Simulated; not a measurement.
## Predicting a coupling of Eu in Fm-3m, not its usual structure from a short series in isotropic strain

One exchange coupling of Eu in Fm-3m, not its usual structure was computed for several values of isotropic strain. Fit a simple law to all rows but one, and predict the row left out.

Calculated with an electronic-structure code; LDA with U = 6 eV on Eu f; plane-wave spin-polarised DFT, collinear, default PAW files, exchange couplings from one run's states.

This is not the structure that Eu takes at ambient pressure and room temperature (bcc); it is a model or a phase of other conditions.

## 1. Starting point

Symmetry: Fm-3m, No. 225, cubic system. The conventional cell has a = 5.579 Å, b = 5.579 Å, c = 5.579 Å, α = 90.00°, β = 90.00°, γ = 90.00°. Eu has 12 Eu at 3.94 Å nearest.

## 2. The reference run

input.yaml reads:

```yaml
crystal:
  lattice:
    - [0.0, 2.7893026914, 2.7893026914]
    - [2.7893026914, 0.0, 2.7893026914]
    - [2.7893026914, 2.7893026914, 0.0]
  atoms:
    - { symbol: Eu, position: [0.0, 0.0, 0.0], spin: 7.2 }
magnetization:
  spin_polarized: true
kpoints:
  mp_grid: { grid: [12, 12, 12] }
  band_path:
    path:
      - [0.0, 0.0, 0.0]
      - [0.5, 0.0, 0.5]
      - [0.625, 0.25, 0.625]
      - [0.375, 0.375, 0.75]
      - [0.0, 0.0, 0.0]
      - [0.5, 0.5, 0.5]
      - [0.5, 0.25, 0.75]
    npoints: 11
hamiltonian:
  xc: lda
  hubbard:
    sites: [{ species: Eu, l: f, u_eff: 6.0 }]
    projectors: ortho-atomic
scf:
  occupations: { method: fermi_dirac, width: 0.1 }
  lower_state_search: "off"
output:
  write_bands: true
  eigenstates:
    nscf_kmesh: { grid: [12, 12, 12] }
    top_band: c27
    exchange_couplings: { magnetic: [{ species: Eu }] }
checkpoint:
  read: ground.run
```

Command:

```console
$ dft run input.yaml --threads 4 --pin off --max-ram 8192MiB --backend cpu --events-out ev --progress --plain --runs-dir out
```

Numbers of over 12 decimals in the logs are rounded to 6 here.

Output:

```text
[...]
k-point 0 ↑: bands = [... 5 lower, 5.9016, 6.0061, 6.0061, 6.0061, 6.1624, 6.1624, 6.1624, 10.3838, ... 4 higher]
  k-point 1 ↑: bands = [... 5 lower, 5.9089, 6.0021, 6.0125, 6.0125, 6.1496, 6.1496, 6.1628, 10.2274, ... 4 higher]
  k-point 2 ↑: bands = [... 5 lower, 5.9282, 5.9941, 6.0298, 6.0298, 6.1180, 6.1180, 6.1638, 9.8581, ... 4 higher]
  k-point 71 ↓: bands = [... 5 lower, 9.8421, 9.8421, 11.6292, 15.4755, 15.6187, 15.6187, 15.8903, 16.5790, ... 4 higher]
Occupation matrices written to <dir>
[key lines of the parts left out:]
SCF converged after 2 iterations
Magnetization: 7.4519 μB (12.2259 up, 4.7741 down)
Free energy (F): -8565.336502 eV
Fermi energy:    8.468243 eV
```

Run time: 99 s. Hardware: 4 threads of Arm Neoverse V1, shared host; peak memory 1.7 GiB.

The state is ferromagnetic, the couplings are taken by the formula for constrained moments, and E = −Σ J_ij e_i·e_j over ordered pairs of unit vectors. The series follows the Eu–Eu pairs at 3.94 Å that are the strongest in this run. The other runs scale the cell and the atoms with it by 1 + ε, without relaxing, and converge the same order anew.

## 3. The series

| strain ε (%) | J (meV) | mean-field temperature (K) | largest moment (μB) | cheapest rotation on the mesh | gap |
| --- | --- | --- | --- | --- | --- |
| -4 | 3.981 | 255 | 7.23 | negative | none |
| -2 | ? | ? | ? | ? | ? |
| 0 | 3.269 | 203 | 7.22 | negative | none |
| +2 | 2.915 | 180 | 7.21 | negative | none |
| +4 | 2.559 | 160 | 7.21 | negative | none |

The cheapest rotation is the lowest energy of a small turn of the moments; a negative one marks a state that is not the lowest by its couplings. Wanted: J at strain ε = -2 %.

## 4. The fit

J is a net of several terms, and no law is assured; as a first guess try a power of the distance, |J| ∝ d^(−n), a straight line of ln|J| against ln(1 + ε): ln|J| = a + b ln(1 + ε), with n = −b.

| x = ln(1 + ε) | y = ln\|J\| | x − x̄ | y − ȳ | fit |
| --- | --- | --- | --- | --- |
| -0.04082 | 1.382 | -0.0454 | 0.238 | 1.392 |
| 0 | 1.184 | -0.00455 | 0.0406 | 1.169 |
| 0.01980 | 1.070 | 0.0153 | -0.0740 | 1.061 |
| 0.03922 | 0.9396 | 0.0347 | -0.204 | 0.9547 |

With x̄ = 0.004550 and ȳ = 1.144, least squares gives b = Σ(x − x̄)(y − ȳ)/Σ(x − x̄)² = -5.458 and a = ȳ − b x̄ = 1.169. At x = -0.02020 the line gives y = 1.279, so J = 3.59 meV.

## 5. What came out

| Item | Value |
| --- | --- |
| J predicted by the fit | 3.59 meV |
| J of the withheld run | 3.62 meV |
| mean-field temperature of the withheld run | 230 K |
| largest moment of the withheld run | 7.23 μB |
| its cheapest rotation and gap | negative, none |

**Reading.** The fit predicts 3.59 meV, and the withheld run gave 3.62 meV: a miss of under 1 %. The line holds the rows used within 2 % of J. The mean exponent is n = 5.5; between neighbouring rows it runs from 4.8 to 6.7. In 5 of the 5 runs the program gave no Tyablikov temperature (state not lowest). In every row the state is not the lowest by its own couplings, so another order may lie lower. Where the cheapest rotation is negative the state is not the lowest by its own couplings, or nearly so, and the mean-field temperature can be that of another order; the fit is made on J alone.

To bear in mind: Leaving out the upper third of the empty bands moves the rigid couplings by up to 5.6 % in these runs, a measure of how firm the rows are. Computed site moments are counted inside spheres whose size follows the cell. Atoms were strained with the cell and not relaxed. Couplings of f moments are uncertain: rigid ones can be several times the constrained ones, and both can miss. Temperatures are mean-field values for classical spins, which lie above the model's own transition. Against total energies, these couplings put the other orders at 27 meV («antiferro q=(0,0,1/2) +−», self-consistent 22) and 41 meV («antiferro q=(0,1/2,1/2) +−», self-consistent 35) a magnetic atom above «ferro +» (free energies at a smearing of 0.1 eV; pairs out to 11.2 Å, the last 1 Å of which moves the sums by up to 3.0 meV; q in fractions of the reciprocal vectors of the smallest cell). The cell is a computed entry of a database, at its computed volume; whether it is the phase that this substance takes at low temperature was not checked, so the results belong to this structure alone. The program's own search for lower states was off in the run that this rests on. The 4f shell is half filled, so it carries no orbital moment to first order.

[Logs and program files are shortened in this print: banners, set-up blocks, solver, clock and traceback lines can be left out without a mark of their own.]

[Logs are printed without paths, hosts, clocks, repeated set-up lines and the standing remarks that a program may print on its own settings, such as how far it seeks lower states.]

[Hosts, paths, dates, database ids (printed as entryN), source tags and the programs' standing remarks are cut or masked in the printed files.]

[Where a cell is said to come from a database of computed structures, the database is the Materials Project.]
